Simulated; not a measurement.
**Decaying states in the gap of InGaP2**

How good a tunnel barrier is InGaP2, and along which direction does it leak most?

Calculated with an electronic-structure code; PBE DFT, plane waves, PAW files, in the first sound run; inputs show where later runs differ.

Report form: the programs' logs are mostly left out.

## Step 1: Starting point

The structure is trigonal, space group R3m (No. 160). The conventional cell has a = 4.055 Å, b = 4.055 Å, c = 19.903 Å, α = 90.00°, β = 90.00°, γ = 120.00°. In has 4 P at 2.52 to 2.58 Å nearest. Nearest to Ga lie 4 P at 2.38 to 2.45 Å. Nearest to P lie 1 Ga at 2.38 Å and 3 In at 2.52 Å. Nearest to P lie 3 Ga at 2.45 Å and 1 In at 2.58 Å. Farther neighbours are not listed.

Coordinates:

```cif
data_structure
_symmetry_space_group_name_H-M 'P 1'
_symmetry_Int_Tables_number 1
_cell_length_a 7.0353
_cell_length_b 7.0353
_cell_length_c 7.0353
_cell_angle_alpha 33.497
_cell_angle_beta 33.497
_cell_angle_gamma 33.497
_cell_volume 94.46
loop_
_atom_site_label
_atom_site_type_symbol
_atom_site_fract_x
_atom_site_fract_y
_atom_site_fract_z
_atom_site_occupancy
In1 In 0.49975 0.49975 0.49975 1
Ga2 Ga 0.99978 0.99978 0.99978 1
P3 P 0.88042 0.88042 0.88042 1
P4 P 0.37004 0.37004 0.37004 1
```

## Step 2: The bulk crystal and its band edges

The energy window and the wavevectors of the next steps follow from the band edges, so these are searched first, off the mesh as well.

File input.yaml:

```yaml
crystal:
  lattice:
    - [2.0273717651, 1.1705036343, 6.6343427726]
    - [-2.0273717651, 1.1705036343, 6.6343427726]
    - [0.0, -2.3410072687, 6.6343427726]
  atoms:
    - { symbol: In, position: [0.499753, 0.499753, 0.499753] }
    - { symbol: Ga, position: [0.999781, 0.999781, 0.999781] }
    - { symbol: P, position: [0.880425, 0.880425, 0.880425] }
    - { symbol: P, position: [0.370042, 0.370042, 0.370042] }
kpoints:
  mp_grid: { grid: [7, 7, 7] }
  band_path: { path: [VBM, CBM], npoints: 30 }
scf:
  occupations: { method: fixed }
hamiltonian:
  xc: pbe
output:
  eigenvalues: true
```

Run with:

```sh
dft run input.yaml --threads 2 --pin off --max-ram 4096MiB --backend cpu --events-out ev --progress --plain --runs-dir out
```

Wall time 11 s (2 threads of Arm Neoverse V2, shared host); peak memory 0.36 GiB.

Numbers from this step:

* free energy: -10893.4168 eV
* Fermi energy: 6.641 eV
* gap on the k-mesh: 0.5526 eV
* gap on path: 0.5526 eV, by band count; negative where bands overlap
* direct gap on path: 0.5526 eV
* edge places on path: 0, 0 1/A along the path

Levels at VBM (eV): -6.07, -1.16, -1.16, -0.17, 0.00, 0.00, 0.55, 1.61, 3.82, 3.82.

The searched edges give 0.553 eV, as on the mesh.

## Step 3: Decaying states in the gap

This step: PBE DFT, plane waves, PAW files; complex bands by layer matching along the plane's normal.

The same crystal is laid in a cell whose first two vectors span the (001) plane (indices of the standard conventional cell, whose axes can be ordered otherwise than in the bulk input). At fixed energy and wavevector in the plane the solver finds all kz, real and complex. A few wavevectors are listed, (0, 0) and (0.5, 0) in units of the plane's reciprocal vectors; the slowest state needn't be among them.

File input.yaml:

```yaml
crystal:
  lattice:
    - [4.0547435302, 0.0, 0.0]
    - [2.0273717651, 3.511510903, 0.0]
    - [2.0273717651, 1.1705036343, 6.6343427726]
  atoms:
    - { symbol: In, position: [0.499753, 0.499753, 0.500741] }
    - { symbol: Ga, position: [0.999781, 0.999781, 0.000657] }
    - { symbol: P, position: [0.880425, 0.880425, 0.358725] }
    - { symbol: P, position: [0.370042, 0.370042, 0.889874] }
kpoints:
  mp_grid: { grid: [7, 7, 7] }
scf:
  occupations: { method: fixed }
hamiltonian:
  xc: pbe
output:
  eigenvalues: true
  transmission:
    leads: [[0, 0]]
    kpoints: [[0.0, 0.0], [0.5, 0.0]]
    e_range: [-1.0, 1.55]
    de: 0.06
```

It took 14 s on 2 threads; peak memory 0.41 GiB; 21 s of CPU time.

Numbers from this step:

- level to which the leads are filled: 0.2763 eV from the Fermi level
- decay constant at the filling level, zone centre: 0.05583 Å⁻¹
- decay constant at the filling level, slowest listed point: 0.0558 Å⁻¹

K parallel (0, 0); values up to 1.5 1/Å, a degenerate pair printed once or twice; energies at which all values exceed this have no row. Table of Im kz of the slowest decaying states by energy, zero at the highest filled level on the SCF mesh:

| energy (eV) | decay 1 (Å⁻¹) | decay 2 (Å⁻¹) | decay 3 (Å⁻¹) | decay 4 (Å⁻¹) |
| --- | --- | --- | --- | --- |
| -1.00 | 1.17 | 1.19 | 1.33 | - |
| -0.88 | 0.122 | 1.14 | 1.18 | 1.35 |
| -0.82 | 0.152 | 1.12 | 1.18 | 1.36 |
| -0.70 | 0.173 | 1.09 | 1.17 | 1.38 |
| -0.58 | 0.162 | 1.05 | 1.15 | 1.41 |
| -0.52 | 0.146 | 1.03 | 1.15 | 1.43 |
| -0.40 | 0.0713 | 0.995 | 1.14 | 1.48 |
| -0.28 | 0.955 | 1.13 | - | - |
| -0.22 | 0.935 | 1.12 | - | - |
| -0.10 | 0.0320 | 0.894 | 1.11 | - |
| 0.02 | 0.0477 | 0.0742 | 0.851 | 1.10 |
| 0.08 | 0.0520 | 0.144 | 0.829 | 1.09 |
| 0.20 | 0.0560 | 0.218 | 0.785 | 1.08 |
| 0.32 | 0.0540 | 0.265 | 0.738 | 1.07 |
| 0.44 | 0.0437 | 0.299 | 0.688 | 1.06 |
| 0.50 | 0.0320 | 0.312 | 0.661 | 1.05 |
| 0.62 | 0.335 | 0.605 | 1.04 | 1.43 |
| 0.74 | 0.354 | 0.542 | 1.03 | 1.40 |
| 0.80 | 0.361 | 0.508 | 1.02 | 1.39 |
| 0.92 | 0.374 | 0.428 | 1.01 | 1.36 |
| 1.04 | 0.332 | 0.385 | 0.995 | 1.34 |
| 1.10 | 0.281 | 0.389 | 0.988 | 1.33 |
| 1.22 | 0.201 | 0.203 | 0.396 | 0.975 |
| 1.34 | 0.149 | 0.288 | 0.401 | 0.961 |
| 1.40 | 0.127 | 0.311 | 0.403 | 0.954 |
| 1.52 | 0.0795 | 0.337 | 0.406 | 0.940 |

K parallel (0, 0). Re kz of states that move upwards against energy, zero at the highest filled level on the SCF mesh:

| energy (eV) | channel 1 (Å⁻¹) | channel 2 (Å⁻¹) | channel 3 (Å⁻¹) |
| --- | --- | --- | --- |
| -1.00 | -0.149 | 0.341 | 0.341 |
| -0.94 | -0.141 | - | - |
| -0.88 | -0.133 | - | - |
| -0.82 | -0.126 | - | - |
| -0.70 | -0.109 | - | - |
| -0.64 | -0.101 | - | - |
| -0.58 | -0.0923 | - | - |
| -0.52 | -0.0835 | - | - |
| -0.46 | -0.0742 | - | - |
| -0.40 | -0.0644 | - | - |
| -0.34 | -0.393 | -0.393 | -0.0538 |
| -0.28 | -0.330 | -0.330 | -0.0418 |
| -0.16 | -0.228 | -0.228 | - |
| -0.10 | -0.175 | -0.175 | - |
| -0.04 | -0.107 | -0.107 | - |
| 0.02 | - | - | - |
| 0.08 | - | - | - |
| 0.14 | - | - | - |
| 0.20 | - | - | - |
| 0.32 | - | - | - |
| 0.38 | - | - | - |
| 0.44 | - | - | - |
| 0.50 | - | - | - |
| 0.56 | 0.0130 | - | - |
| 0.62 | 0.0418 | - | - |
| 0.68 | 0.0619 | - | - |
| 0.80 | 0.102 | - | - |
| 0.86 | 0.125 | - | - |
| 0.92 | 0.153 | - | - |
| 0.98 | 0.190 | - | - |
| 1.04 | 0.243 | - | - |
| 1.10 | 0.327 | - | - |
| 1.16 | - | - | - |
| 1.22 | - | - | - |
| 1.34 | - | - | - |
| 1.40 | - | - | - |
| 1.46 | - | - | - |
| 1.52 | - | - | - |

K parallel (0.5, 0); values up to 1.5 1/Å, a degenerate pair printed once or twice; energies at which all values exceed this have no row. Im kz of the slowest decaying states against energy, zero at the highest filled level on the SCF mesh:

| energy (eV) | decay 1 (Å⁻¹) | decay 2 (Å⁻¹) | decay 3 (Å⁻¹) | decay 4 (Å⁻¹) |
| --- | --- | --- | --- | --- |
| -1.00 | 0.0568 | 0.264 | 0.894 | - |
| -0.88 | 0.0872 | 0.144 | 0.266 | 0.875 |
| -0.76 | 0.107 | 0.200 | 0.267 | 0.855 |
| -0.64 | 0.121 | 0.240 | 0.268 | 0.835 |
| -0.52 | 0.132 | 0.267 | 0.270 | 0.814 |
| -0.40 | 0.140 | 0.266 | 0.295 | 0.793 |
| -0.22 | 0.148 | 0.263 | 0.324 | 0.760 |
| -0.10 | 0.152 | 0.260 | 0.340 | 0.738 |
| 0.02 | 0.153 | 0.256 | 0.353 | 0.715 |
| 0.14 | 0.154 | 0.252 | 0.364 | 0.691 |
| 0.26 | 0.152 | 0.247 | 0.374 | 0.666 |
| 0.38 | 0.150 | 0.241 | 0.382 | 0.640 |
| 0.50 | 0.145 | 0.234 | 0.389 | 0.613 |
| 0.62 | 0.139 | 0.226 | 0.395 | 0.585 |
| 0.74 | 0.130 | 0.217 | 0.400 | 0.556 |
| 0.92 | 0.111 | 0.201 | 0.405 | 0.507 |
| 1.04 | 0.0927 | 0.189 | 0.407 | 0.473 |
| 1.16 | 0.0632 | 0.175 | 0.409 | 0.435 |
| 1.28 | 0.159 | 0.393 | 0.410 | - |
| 1.40 | 0.139 | 0.346 | 0.410 | - |
| 1.52 | 0.114 | 0.294 | 0.409 | - |

At the listed wavevectors the last open channel is at -0.04 eV and the next at +0.56 eV on the grid. At +0.26 eV, the grid energy nearest the filling level (the middle of the gap on the SCF mesh), the slowest state at the listed wavevectors decays with κ = 0.0558 Å⁻¹, its amplitude falling by e over 18 Å. Through 1 nm of this crystal that state's transmission falls by exp(−2 × 0.0558 Å⁻¹ × 10 Å) = 0.33.

## Step 4: Decay over the two-dimensional zone

The listed points could miss the slowest state, so one energy near mid-gap is solved on a mesh of 12×12.

input.yaml, as its differences from that of step 3:

```diff
@@ -18,6 +18,2 @@
   eigenvalues: true
-  transmission:
-    leads: [[0, 0]]
-    kpoints: [[0.0, 0.0], [0.5, 0.0]]
-    e_range: [-1.0, 1.55]
-    de: 0.06
+  transmission: { leads: [[0, 0]], kmesh: [12, 12], e_range: [0.28, 0.29], de: 0.05 }
```

It took 12 s on 2 threads; peak memory 0.48 GiB; 23 s of CPU time.

This step gave:

```yaml
least_decay_constant_on_the_mesh: 0.0554 Å⁻¹
```

Slowest decay constant (1/Å; 0 where a channel is open) over k1 and k2. At 0.2800 eV from the Fermi level.

Ten even steps from '0' (0.055) to '9' (0.265):
```
899998478874
999997467647
999986455468
999875444578
887654224567
444442024444
876542245678
987544457899
986455468999
974676479999
847887489999
489998489998
```
Columns: k1 (b1) from -0.5 to 0.417; rows upwards: k2 (b2) from -0.5 to 0.417.

The least value on the mesh is 0.0554 Å⁻¹ at +0.28 eV. At that energy the listed points give about 0.0552 Å⁻¹ by interpolation, so the mesh holds no clearly slower state.

## Step 5: Band edges at another level

This step: PBE DFT, plane waves, JTH PAW files.

The edges again with JTH files, at the same atoms.

File input.yaml:

```yaml
crystal:
  lattice:
    - [2.0273717651, 1.1705036343, 6.6343427726]
    - [-2.0273717651, 1.1705036343, 6.6343427726]
    - [0.0, -2.3410072687, 6.6343427726]
  atoms:
    - { symbol: In, position: [0.499753, 0.499753, 0.499753] }
    - { symbol: Ga, position: [0.999781, 0.999781, 0.999781] }
    - { symbol: P, position: [0.880425, 0.880425, 0.880425] }
    - { symbol: P, position: [0.370042, 0.370042, 0.370042] }
kpoints:
  mp_grid: { grid: [7, 7, 7] }
  band_path: { path: [VBM, CBM], npoints: 30 }
scf:
  occupations: { method: fixed }
hamiltonian:
  xc: pbe
  pseudopotentials: { kind: paw, source: jth }
output:
  eigenvalues: true
```

Elapsed: 9.7 s, on 2 threads; peak memory 1.1 GiB.

The input was rejected at the start.

The program's message: “Error: memory limit exceeded: the `cold-start seed` phase needs 4.38 GiB against the run's memory maximum of 4.00 GiB; largest carriers: wavefunctions 2.64 GiB, plane-wave basis 0.63 GiB, ion tables 0 …”

## Step 6: The same cell, other settings: scf.eigensolver.kind = "davidson"

This step: PBE DFT, plane waves, PAW files; complex bands by layer matching along the plane's normal; changed: scf.eigensolver.kind = "davidson".

This run repeats an earlier one, its twin (the complex run, plane (001)), with one setting changed (scf.eigensolver.kind; files written aside). It is meant to test whether the numerical route changes the result or only the time. Where the input is shown as a difference, that is against the step before, not the twin.

File input.yaml:

```yaml
crystal:
  lattice:
    - [4.0547435302, 0.0, 0.0]
    - [2.0273717651, 3.511510903, 0.0]
    - [2.0273717651, 1.1705036343, 6.6343427726]
  atoms:
    - { symbol: In, position: [0.499753, 0.499753, 0.500741] }
    - { symbol: Ga, position: [0.999781, 0.999781, 0.000657] }
    - { symbol: P, position: [0.880425, 0.880425, 0.358725] }
    - { symbol: P, position: [0.370042, 0.370042, 0.889874] }
kpoints:
  mp_grid: { grid: [7, 7, 7] }
scf:
  occupations: { method: fixed }
  eigensolver: { kind: davidson }
hamiltonian:
  xc: pbe
output:
  eigenvalues: true
  transmission:
    leads: [[0, 0]]
    kpoints: [[0.0, 0.0], [0.5, 0.0]]
    e_range: [-1.0, 1.55]
    de: 0.06
```

Elapsed: 16 s, on 2 threads; peak memory 0.4 GiB; 24 s of CPU time.

K parallel (0, 0); values up to 1.5 1/Å, a degenerate pair printed once or twice; energies at which all values exceed this have no row. Table of Im kz of the slowest decaying states by energy, zero at the highest filled level on the SCF mesh:

| energy (eV) | decay 1 (Å⁻¹) | decay 2 (Å⁻¹) | decay 3 (Å⁻¹) | decay 4 (Å⁻¹) |
| --- | --- | --- | --- | --- |
| -1.00 | 1.17 | 1.19 | 1.33 | - |
| -0.82 | 0.152 | 1.12 | 1.18 | 1.36 |
| -0.64 | 0.171 | 1.07 | 1.16 | 1.40 |
| -0.46 | 0.120 | 1.01 | 1.14 | 1.45 |
| -0.28 | 0.955 | 1.13 | - | - |
| -0.10 | 0.0320 | 0.894 | 1.11 | - |
| 0.02 | 0.0477 | 0.0742 | 0.851 | 1.10 |
| 0.08 | 0.052 | 0.144 | 0.829 | 1.09 |
| 0.26 | 0.0558 | 0.244 | 0.761 | 1.08 |
| 0.44 | 0.0436 | 0.299 | 0.688 | 1.06 |
| 0.62 | 0.335 | 0.605 | 1.04 | 1.43 |
| 0.80 | 0.361 | 0.508 | 1.02 | 1.39 |
| 0.98 | 0.380 | 0.382 | 1.00 | 1.35 |
| 1.16 | 0.108 | 0.237 | 0.393 | 0.981 |
| 1.34 | 0.149 | 0.288 | 0.401 | 0.961 |
| 1.52 | 0.0795 | 0.337 | 0.406 | 0.940 |

K parallel (0, 0). Re kz of states that move upwards against energy, zero at the highest filled level on the SCF mesh:

| energy (eV) | channel 1 (Å⁻¹) | channel 2 (Å⁻¹) | channel 3 (Å⁻¹) |
| --- | --- | --- | --- |
| -1.00 | -0.149 | 0.341 | 0.341 |
| -0.94 | -0.141 | - | - |
| -0.88 | -0.133 | - | - |
| -0.82 | -0.126 | - | - |
| -0.70 | -0.109 | - | - |
| -0.64 | -0.101 | - | - |
| -0.58 | -0.0923 | - | - |
| -0.52 | -0.0835 | - | - |
| -0.46 | -0.0742 | - | - |
| -0.40 | -0.0644 | - | - |
| -0.34 | -0.393 | -0.393 | -0.0538 |
| -0.28 | -0.330 | -0.330 | -0.0418 |
| -0.16 | -0.228 | -0.228 | - |
| -0.10 | -0.175 | -0.175 | - |
| -0.04 | -0.107 | -0.107 | - |
| 0.02 | - | - | - |
| 0.08 | - | - | - |
| 0.14 | - | - | - |
| 0.20 | - | - | - |
| 0.32 | - | - | - |
| 0.38 | - | - | - |
| 0.44 | - | - | - |
| 0.50 | - | - | - |
| 0.56 | 0.0130 | - | - |
| 0.62 | 0.0419 | - | - |
| 0.68 | 0.0619 | - | - |
| 0.80 | 0.102 | - | - |
| 0.86 | 0.125 | - | - |
| 0.92 | 0.153 | - | - |
| 0.98 | 0.190 | - | - |
| 1.04 | 0.243 | - | - |
| 1.10 | 0.327 | - | - |
| 1.16 | - | - | - |
| 1.22 | - | - | - |
| 1.34 | - | - | - |
| 1.40 | - | - | - |
| 1.46 | - | - | - |
| 1.52 | - | - | - |

K parallel (0.5, 0); values up to 1.5 1/Å, a degenerate pair printed once or twice; energies at which all values exceed this have no row. The Im kz of the slowest decaying states by energy, zero at the highest filled level on the SCF mesh:

| energy (eV) | decay 1 (Å⁻¹) | decay 2 (Å⁻¹) | decay 3 (Å⁻¹) | decay 4 (Å⁻¹) |
| --- | --- | --- | --- | --- |
| -1.00 | 0.0568 | 0.264 | 0.894 | - |
| -0.88 | 0.0872 | 0.144 | 0.266 | 0.875 |
| -0.82 | 0.0978 | 0.175 | 0.267 | 0.865 |
| -0.70 | 0.114 | 0.221 | 0.268 | 0.845 |
| -0.58 | 0.127 | 0.256 | 0.268 | 0.824 |
| -0.52 | 0.132 | 0.267 | 0.270 | 0.814 |
| -0.40 | 0.140 | 0.266 | 0.295 | 0.793 |
| -0.28 | 0.146 | 0.264 | 0.315 | 0.771 |
| -0.22 | 0.148 | 0.263 | 0.324 | 0.760 |
| -0.10 | 0.152 | 0.260 | 0.340 | 0.738 |
| 0.02 | 0.153 | 0.256 | 0.353 | 0.715 |
| 0.08 | 0.154 | 0.254 | 0.359 | 0.703 |
| 0.20 | 0.153 | 0.249 | 0.369 | 0.678 |
| 0.32 | 0.151 | 0.244 | 0.378 | 0.653 |
| 0.44 | 0.148 | 0.237 | 0.386 | 0.627 |
| 0.50 | 0.145 | 0.234 | 0.389 | 0.613 |
| 0.62 | 0.139 | 0.226 | 0.395 | 0.585 |
| 0.74 | 0.130 | 0.217 | 0.400 | 0.555 |
| 0.80 | 0.125 | 0.212 | 0.402 | 0.540 |
| 0.92 | 0.111 | 0.201 | 0.405 | 0.507 |
| 1.04 | 0.0927 | 0.189 | 0.407 | 0.472 |
| 1.10 | 0.0800 | 0.183 | 0.408 | 0.454 |
| 1.22 | 0.0364 | 0.168 | 0.409 | 0.414 |
| 1.34 | 0.150 | 0.370 | 0.410 | - |
| 1.40 | 0.139 | 0.346 | 0.410 | - |
| 1.52 | 0.114 | 0.294 | 0.409 | - |

The energy agrees with the twin's within 2e-6 eV and the result to the printed digits, after as many cycles: the change makes no difference here.

## Step 7: What came out

| Quantity | Value |
| --- | --- |
| band gap | 0.553 eV |
| least decay constant at mid-gap, normal to (001) | 0.0558 Å⁻¹ |
| least decay constant on a mesh, normal to (001) | 0.0554 Å⁻¹ |

With PBE, the slowest decay at the wavevectors tried is κ = 0.0558 Å⁻¹, normal to (001). Through such a film the transmission near mid-gap falls as exp(−2κd), a factor of ten every 21 Å. A free electron under a barrier of half the gap would need a mass of 0.043 mₑ to decay at this rate. A semilocal functional narrows gaps, so real decay constants are likely larger.

[Logs are printed without paths, hosts, clocks, repeated set-up lines and the standing remarks that a program may print on its own settings, such as how far it seeks lower states.]

[Hosts, paths, dates, database ids (printed as entryN), source tags and the programs' standing remarks are cut or masked in the printed files.]
